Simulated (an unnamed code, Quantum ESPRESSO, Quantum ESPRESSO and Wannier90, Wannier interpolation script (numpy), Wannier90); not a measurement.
# NbH: intrinsic spin Hall effect

How well does NbH turn a charge current into a spin current?

Calculated with Quantum ESPRESSO and Wannier90; PBE, plane waves, spinors with spin–orbit coupling; Wannier interpolation.

**1. The starting structure**

The structure is tetragonal, space group I4/mmm (No. 139). Conventional cell: a = 3.214 Å, b = 3.214 Å, c = 3.969 Å, α = 90.00°, β = 90.00°, γ = 90.00°. Nearest to Nb lie 6 H at 1.98 to 2.27 Å. Nearest to H lie 6 Nb at 1.98 to 2.27 Å. Farther neighbours are not listed.

The cell is taken from the Materials Project. The cell comes from a database of computed structures and need not be a phase that has been made.

**2. SCF on spinors**

Without spin–orbit coupling the spin Hall conductivity of a non-magnetic crystal vanishes, so the run uses two-component states. It also sets the energy scale for the windows of the Wannier step.

scf.in reads:

```
&control
  calculation = 'scf', prefix = 'w', outdir = './tmp', pseudo_dir = './pseudo'
/
&system
  ibrav = 0, nat = 2, ntyp = 2
  ecutwfc = 84
  occupations = 'smearing', smearing = 'fd', degauss = 0.003675
  nbnd = 31
  noncolin = .true., lspinorb = .true.
/
&electrons
  conv_thr = 1e-09, mixing_beta = 0.1, mixing_mode = 'plain', electron_maxstep = 100
/
CELL_PARAMETERS angstrom
 -1.60696400 1.60696400 1.98430100
 1.60696400 -1.60696400 1.98430100
 1.60696400 1.60696400 -1.98430100
ATOMIC_SPECIES
 Nb 1.0 Nb.upf
 H 1.0 H.upf
ATOMIC_POSITIONS crystal
 Nb 0.00000000 0.00000000 0.00000000
 H 0.50000000 0.50000000 0.00000000
K_POINTS automatic
 9 9 9 0 0 0
```

Started as:

```sh
$ OMP_NUM_THREADS=1 mpirun -n 4 pw.x -nk 4 -in scf.in > scf.out
```

The log of the run:

```text
[excerpt: banner, timings and solver notes left out]
Program PWSCF v.7.5 starts
     bravais-lattice index     =            0
     lattice parameter (alat)  =       5.7012  a.u.
     unit-cell volume          =     138.3173 (a.u.)^3
     number of atoms/cell      =            2
     number of atomic types    =            2
     number of electrons       =        14.00
     number of Kohn-Sham states=           31
     kinetic-energy cutoff     =      84.0000  Ry
     charge density cutoff     =     336.0000  Ry
     scf convergence threshold =      1.0E-09
     mixing beta               =       0.1000
     number of iterations used =            8  plain     mixing
     Exchange-correlation= PBE
                           (   1   4   3   4   0   0   0)
     Non magnetic calculation with spin-orbit
     celldm(1)=   5.701250  celldm(2)=   0.000000  celldm(3)=   0.000000
     celldm(4)=   0.000000  celldm(5)=   0.000000  celldm(6)=   0.000000
     crystal axes: (cart. coord. in units of alat)
               a(1) = (  -0.532641   0.532641   0.657713 )
               a(2) = (   0.532641  -0.532641   0.657713 )
               a(3) = (   0.532641   0.532641  -0.657713 )
     reciprocal axes: (cart. coord. in units 2 pi/alat)
               b(1) = ( -0.000000  0.938718  0.760210 )
               b(2) = (  0.938718 -0.000000  0.760210 )
               b(3) = (  0.938718  0.938718  0.000000 )
     PseudoPot. # 1 for Nb read from file:
     ./pseudo/Nb.upf
     Pseudo is Norm-conserving + core correction, Zval = 13.0
     Generated using ONCVPSP code by D. R. Hamann
     PseudoPot. # 2 for H  read from file:
     ./pseudo/H.upf
     Pseudo is Norm-conserving, Zval =  1.0
     Generated using ONCVPSP code by D. R. Hamann
     atomic species   valence    mass     pseudopotential
     Nb               13.00     1.00000     Nb( 1.00)
     H                 1.00     1.00000     H ( 1.00)
     16 Sym. Ops., with inversion, found
   Cartesian axes
     site n.     atom                  positions (alat units)
         1        Nb     tau(   1) = (   0.0000000   0.0000000   0.0000000  )
         2        H      tau(   2) = (   0.0000000   0.0000000   0.6577129  )
     number of k points=    75  Fermi-Dirac smearing, width (Ry)=  0.0037
                       cart. coord. in units 2pi/alat
        k(    1) = (   0.0000000   0.0000000   0.0000000), wk =   0.0013717
        k(    2) = (   0.1043020   0.1043020   0.0000000), wk =   0.0054870
[... cut ...]
    20.9148  20.9148  22.9335  22.9335  24.4103  24.4103  25.4555  25.4555
    27.5302  27.5302  32.2935  32.2935  35.6750  35.6750  38.4465
          k =-0.0000 0.6258-0.0000 (  1791 PWs)   bands (ev):
   -37.8119 -37.8119 -15.5448 -15.5448 -13.5722 -13.5722 -13.3448 -13.3448
     9.9700   9.9700  14.2714  14.2714  16.9318  16.9318  18.0058  18.0058
    19.8320  19.8320  21.4325  21.4325  26.9862  26.9862  27.2206  27.2206
    30.1652  30.1652  30.3109  30.3109  38.1778  38.1778  38.2963
          k = 0.1043 0.7301-0.0000 (  1779 PWs)   bands (ev):
   -37.7921 -37.7921 -15.5849 -15.5849 -13.6154 -13.6154 -13.3914 -13.3914
     9.5523   9.5523  14.2228  14.2228  17.4147  17.4147  18.4884  18.4884
    21.1020  21.1020  22.8889  22.8889  25.0985  25.0985  26.1313  26.1313
    27.6887  27.6887  32.6801  32.6801  35.9769  35.9769  38.2659
          k = 0.0000 0.0000 0.6757 (  1795 PWs)   bands (ev):
   -37.7807 -37.7807 -15.6095 -15.6095 -13.6550 -13.6550 -13.3780 -13.3780
     9.0968   9.0968  13.5612  13.5612  20.2509  20.2509  20.6515  20.6515
    20.8006  20.8006  20.9218  20.9218  25.3424  25.3424  25.6374  25.6374
    25.8533  25.8533  31.0983  31.0983  36.3180  36.3180  38.4118
          k =-0.0000 0.8344 0.0000 (  1786 PWs)   bands (ev):
   -37.7777 -37.7777 -15.6147 -15.6147 -13.6570 -13.6570 -13.3970 -13.3970
     9.1155   9.1155  13.6339  13.6339  19.3666  19.3666  20.1100  20.1100
    21.1692  21.1692  22.9892  22.9892  23.5554  23.5554  25.7744  25.7744
    26.8447  26.8447  30.9413  30.9413  36.1566  36.1566  38.2559
     the Fermi energy is    17.0999 ev
!    total energy              =    -125.75893227 Ry
     estimated scf accuracy    <          5.5E-11 Ry
     smearing contrib. (-TS)   =      -0.00052624 Ry
     internal energy E=F+TS    =    -125.75840603 Ry
     The total energy is F=E-TS. E is the sum of the following terms:
     one-electron contribution =     -16.16031881 Ry
     hartree contribution      =      15.54279198 Ry
     xc contribution           =     -26.86582417 Ry
     ewald contribution        =     -98.27505502 Ry
     convergence has been achieved in  11 iterations
     XML data file, charge density, pseudopotentials, collected wavefunctions
     Called by init_run:
     Called by electrons:
     Called by c_bands:
     Called by *egterg:
     Called by h_psi:
                                        0.00s GPU  (     766 calls)
     General routines
     Parallel routines
=------------------------------------------------------------------------------=
   JOB DONE.
=------------------------------------------------------------------------------=
=------------------------------------------------------------------------------=
   JOB DONE.
=------------------------------------------------------------------------------=
```

Elapsed: 34 s, on 4 MPI ranks of Arm Neoverse V2, shared host.

Read from the output:

| Quantity | Value |
| --- | --- |
| Fermi energy | 17.10 eV |

The run, held to time reversal, converged; its Fermi energy lies at 17.10 eV on this program's zero.

**3. Reference path**

A path that lies mostly off the mesh serves as the test of the interpolation.

bands.in reads:

```
&control
  calculation = 'bands', prefix = 'w', outdir = './tmp', pseudo_dir = './pseudo', verbosity = 'low'
/
&system
  ibrav = 0, nat = 2, ntyp = 2
  ecutwfc = 84
  occupations = 'smearing', smearing = 'fd', degauss = 0.003675
  nbnd = 31
  noncolin = .true., lspinorb = .true.
/
&electrons
  conv_thr = 1e-09, mixing_beta = 0.1, mixing_mode = 'plain', electron_maxstep = 100, diago_full_acc = .true.
/
CELL_PARAMETERS angstrom
 -1.60696400 1.60696400 1.98430100
 1.60696400 -1.60696400 1.98430100
 1.60696400 1.60696400 -1.98430100
ATOMIC_SPECIES
 Nb 1.0 Nb.upf
 H 1.0 H.upf
ATOMIC_POSITIONS crystal
 Nb 0.00000000 0.00000000 0.00000000
 H 0.50000000 0.50000000 0.00000000
K_POINTS crystal_b
6
 0.00000000 0.00000000 0.00000000 10
 0.00000000 -0.00000000 0.50000000 10
 0.25000000 0.25000000 0.25000000 10
 0.00000000 0.50000000 -0.00000000 10
 0.00000000 0.00000000 0.00000000 10
 0.50000000 0.50000000 -0.50000000 10
```

Started as:

```sh
$ OMP_NUM_THREADS=1 mpirun -n 4 pw.x -nk 4 -in bands.in > bands.out
```

The log of the run:

```text
[excerpt: banner, timings and solver notes left out]
[banner, memory and clock lines left out]
     bravais-lattice index     =            0
     lattice parameter (alat)  =       5.7012  a.u.
     unit-cell volume          =     138.3173 (a.u.)^3
     number of atoms/cell      =            2
     number of atomic types    =            2
     number of electrons       =        14.00
     number of Kohn-Sham states=           31
     kinetic-energy cutoff     =      84.0000  Ry
     charge density cutoff     =     336.0000  Ry
     Exchange-correlation= PBE
[...]
20.8860  20.8860  21.0044  21.0044  25.2251  25.2251  25.5191  25.5191
    25.8961  25.8961  30.9760  30.9760  36.3507  36.3507  38.3614
          k = 0.0000 0.0000 0.7602 (  1770 PWs)   bands (ev):
   -37.7738 -37.7738 -15.6234 -15.6234 -13.6713 -13.6713 -13.3930 -13.3930
     8.9724   8.9724  13.4727  13.4727  20.7692  20.7692  20.7700  20.7700
    21.3155  21.3155  21.4322  21.4322  24.6483  24.6483  24.9456  24.9456
    26.0864  26.0864  30.4291  30.4291  36.4904  36.4904  38.1443
     XML data file, pseudopotentials, collected wavefunctions
                                        0.00s GPU  (     431 calls)
                                        0.00s GPU  (     431 calls)
```

It took 14 s on 4 MPI ranks.

**4. Non-self-consistent run**

This interface needs every point of a uniform mesh, without symmetry, and many empty states for the outer window.

nscf.in reads:

```
&control
  calculation = 'nscf', prefix = 'w', outdir = './tmp', pseudo_dir = './pseudo', verbosity = 'low'
/
&system
  ibrav = 0, nat = 2, ntyp = 2
  ecutwfc = 84
  occupations = 'smearing', smearing = 'fd', degauss = 0.003675
  nbnd = 50
  noncolin = .true., lspinorb = .true.
  nosym = .true., noinv = .true.
/
&electrons
  conv_thr = 1e-09, mixing_beta = 0.1, mixing_mode = 'plain', electron_maxstep = 100, diago_full_acc = .true.
/
CELL_PARAMETERS angstrom
 -1.60696400 1.60696400 1.98430100
 1.60696400 -1.60696400 1.98430100
 1.60696400 1.60696400 -1.98430100
ATOMIC_SPECIES
 Nb 1.0 Nb.upf
 H 1.0 H.upf
ATOMIC_POSITIONS crystal
 Nb 0.00000000 0.00000000 0.00000000
 H 0.50000000 0.50000000 0.00000000
K_POINTS crystal
216
 0.0000000000 0.0000000000 0.0000000000 0.00462963
 0.0000000000 0.0000000000 0.1666666667 0.00462963
 0.0000000000 0.0000000000 0.3333333333 0.00462963
 ... (the rest of the uniform mesh)
```

Started as:

```sh
$ OMP_NUM_THREADS=1 mpirun -n 4 pw.x -nk 4 -in nscf.in > nscf.out
```

The log of the run:

```text
[excerpt: banner, timings and solver notes left out]
[banner, memory and clock lines left out]
     bravais-lattice index     =            0
     lattice parameter (alat)  =       5.7012  a.u.
     unit-cell volume          =     138.3173 (a.u.)^3
     number of atoms/cell      =            2
     number of atomic types    =            2
     number of electrons       =        14.00
     number of Kohn-Sham states=           50
     kinetic-energy cutoff     =      84.0000  Ry
     charge density cutoff     =     336.0000  Ry
[...]
Dense  grid:    14357 G-vectors     FFT dimensions: (  36,  36,  36)
     The potential is recalculated from file :
     ./tmp/w.save/charge-density
     Starting wfcs are   22 randomized atomic wfcs +   28 random wfcs
     Band Structure Calculation
     End of band structure calculation
     Number of k-points >= 100: set verbosity='high' to print the bands.
     the Fermi energy is    16.9598 ev
     (compare with:    17.0999 eV, computed in scf)
     XML data file, pseudopotentials, collected wavefunctions
                                        0.00s GPU  (    1867 calls)
                                        0.00s GPU  (    1867 calls)
```

Elapsed: 1.9 min, on 4 MPI ranks; 7.5 min of CPU time.

**5. Overlaps, projections and spin matrices**

Overlaps between neighbouring points give spreads and the position operator; the spin matrices serve the spin current.

pw2wan.in reads:

```
&inputpp
  outdir = './tmp', prefix = 'w', seedname = 'w'
  write_mmn = .true., write_amn = .true., write_spn = .true., spn_formatted = .true.
/
```

Started as:

```sh
$ OMP_NUM_THREADS=1 mpirun -n 4 pw2wannier90.x -in pw2wan.in > pw2wannier90.out
```

The log of the run:

```text
[excerpt: banner, timings and solver notes left out]
[banner, memory and clock lines left out]
     Reading nscf_save data
     ./tmp/w.save/
     IMPORTANT: XC functional enforced from input :
     Exchange-correlation= PBE
                           (   1   4   3   4   0   0   0)
     Any further DFT definition will be discarded
     Please, verify this is what you really want
     Reading collected, re-writing distributed wavefunctions
      Spin CASE ( non-collinear )
  Wannier mode is: standalone
  -----------------
  *** Reading nnkp
  -----------------
[...]
0.000000    0.000000    0.000000  1  1  1    1.000000
[... cut ...]
  *** Compute  A projections
  Number of local k points =      216
  AMN calculated
  ---------------
  *** Compute  M
  ---------------
  Number of local k points =      216
  MMN calculated
  ------------------
  *** Compute  Spin
  ------------------
  Number of local k points =      216
  SPIN calculated
  *** Orbital terms are not computed
  *** SHC terms are not computed
  ----------------
  *** Write bands
  ----------------
  *** Plot info is not printed
  *** Parity info is not printed
  ------------
  *** Stop pp
  ------------
     Internal routines:
     Internal routines:
```

It took 36 s on 4 MPI ranks; 2.4 min of CPU time.

**6. Wannier90**

The subspace is chosen for smoothness across the zone with the frozen states kept; with no localisation steps the functions are the projections of the trial orbitals on that subspace.

w.win reads:

```
num_wann = 20
num_bands = 42
exclude_bands = 1-8
dis_win_max = 53.47
dis_froz_max = 20.1
dis_num_iter = 100
dis_conv_tol = 1e-7
dis_mix_ratio = 0.8
num_iter = 0
conv_tol = 1e-6
conv_window = 4
num_print_cycles = 50
guiding_centres = true
spinors = true
spn_formatted = true
write_u_matrices = true
begin projections
f=0.000000,0.000000,0.000000:s;p;d
f=0.500000,0.500000,0.000000:s
end projections
begin unit_cell_cart
ang
 -1.60696400 1.60696400 1.98430100
 1.60696400 -1.60696400 1.98430100
 1.60696400 1.60696400 -1.98430100
end unit_cell_cart
begin atoms_frac
Nb 0.00000000 0.00000000 0.00000000
H 0.50000000 0.50000000 0.00000000
end atoms_frac
mp_grid = 6 6 6
begin kpoints
 0.0000000000 0.0000000000 0.0000000000
 0.0000000000 0.0000000000 0.1666666667
 0.0000000000 0.0000000000 0.3333333333
 ... (the rest of the uniform mesh)
end kpoints
```

Started as:

```sh
$ OMP_NUM_THREADS=1 mpirun -n 4 wannier90.x w > wannier90.out
```

The log of the run:

```text
[excerpt: banners, tables of k-points and intermediate centres left out]
                                    SYSTEM
                                    ------
                              Lattice Vectors (Ang)
                    a_1    -1.606964   1.606964   1.984301
                    a_2     1.606964  -1.606964   1.984301
                    a_3     1.606964   1.606964  -1.984301
                   Unit Cell Volume:      20.49651  (Ang^3)
                        Reciprocal-Space Vectors (Ang^-1)
                    b_1     0.000000   1.954986   1.583224
                    b_2     1.954986   0.000000   1.583224
                    b_3     1.954986   1.954986   0.000000
 *----------------------------------------------------------------------------*
 |   Site       Fractional Coordinate          Cartesian Coordinate (Ang)     |
 +----------------------------------------------------------------------------+
 | nb   1   0.00000   0.00000   0.00000   |    0.00000   0.00000   0.00000    |
 | h    1   0.50000   0.50000   0.00000   |    0.00000   0.00000   1.98430    |
 *----------------------------------------------------------------------------*
                                ------------
                                K-POINT GRID
                                ------------
             Grid size =  6 x  6 x  6      Total points =  216
 *---------------------------------- MAIN ------------------------------------*
 |  Number of Wannier Functions               :                20             |
 |  Number of Objective Wannier Functions     :                20             |
 |  Number of input Bloch states              :                42             |
[... cut ...]
[... further iterations ...]
             <<<      Delta < 1.000E-07  over  3 iterations     >>>
             <<< Disentanglement convergence criteria satisfied >>>
        Final Omega_I    19.34396422 (Ang^2)
 +----------------------------------------------------------------------------+
 Writing checkpoint file w.chk... done
 *------------------------------- WANNIERISE ---------------------------------*
[... further iterations ...]
 | Iter  Delta Spread     RMS Gradient      Spread (Ang^2)            |<-- CONV
 +--------------------------------------------------------------------+<-- CONV
 Initial State
      0     0.327E+02     0.0000000000       32.6609355113             <-- CONV
 Final State
  WF centre and spread    1  (  0.000000, -0.000000,  0.000000 )     2.41018556
  WF centre and spread    2  (  0.000000, -0.000000,  0.000000 )     2.41018556
  WF centre and spread    3  ( -0.000000, -0.000000,  0.000000 )     2.73692435
  WF centre and spread    4  (  0.000000, -0.000000,  0.000000 )     2.73692435
  WF centre and spread    5  (  0.000000,  0.000000, -0.000000 )     2.50732149
  WF centre and spread    6  ( -0.000000,  0.000000, -0.000000 )     2.50732149
  WF centre and spread    7  ( -0.000000,  0.000000, -0.000000 )     2.50732149
  WF centre and spread    8  (  0.000000,  0.000000,  0.000000 )     2.50732149
  WF centre and spread    9  (  0.000000, -0.000000,  0.000000 )     1.08774236
  WF centre and spread   10  (  0.000000, -0.000000, -0.000000 )     1.08774236
  WF centre and spread   11  ( -0.000000, -0.000000,  0.000000 )     1.09622239
  WF centre and spread   12  ( -0.000000, -0.000000,  0.000000 )     1.09622239
  WF centre and spread   13  ( -0.000000,  0.000000, -0.000000 )     1.09622239
  WF centre and spread   14  (  0.000000,  0.000000, -0.000000 )     1.09622239
  WF centre and spread   15  ( -0.000000,  0.000000, -0.000000 )     1.16937159
  WF centre and spread   16  ( -0.000000,  0.000000, -0.000000 )     1.16937159
  WF centre and spread   17  ( -0.000000, -0.000000, -0.000000 )     1.15883862
  WF centre and spread   18  ( -0.000000, -0.000000, -0.000000 )     1.15883862
  WF centre and spread   19  ( -0.000000, -0.000000,  1.984301 )     0.56031752
  WF centre and spread   20  ( -0.000000, -0.000000,  1.984301 )     0.56031752
  Sum of centres and spreads (  0.000000, -0.000000,  3.968602 )    32.66093551
         Spreads (Ang^2)       Omega I      =    19.343964220
        ================       Omega D      =     0.000275629
                               Omega OD     =    13.316695662
    Final Spread (Ang^2)       Omega Total  =    32.660935511
 Writing checkpoint file w.chk... done
 *---------------------------------------------------------------------------*
 |                               PLOTTING                                    |
 *---------------------------------------------------------------------------*
 All done: wannier90 exiting
```

Numbers from this step:

```yaml
gauge_invariant_spread: 19.34 Å²
diagonal_spread: 2.76e-4 Å²
off_diagonal_spread: 13.32 Å²
total_spread: 32.66 Å²
```

(Continued in part 2 of 2.)

[Logs and program files are shortened in this print: banners, set-up blocks, solver, clock and traceback lines can be left out without a mark of their own.]

[Logs are printed without paths, hosts, clocks, repeated set-up lines and the standing remarks that a program may print on its own settings, such as how far it seeks lower states.]

[Hosts, paths, dates, database ids (printed as entryN), source tags and the programs' standing remarks are cut or masked in the printed files.]

[Where a cell is said to come from a database of computed structures, the database is the Materials Project.]

[Lattice constants of own cells that a recipe calls measured were typed without a cited source.]
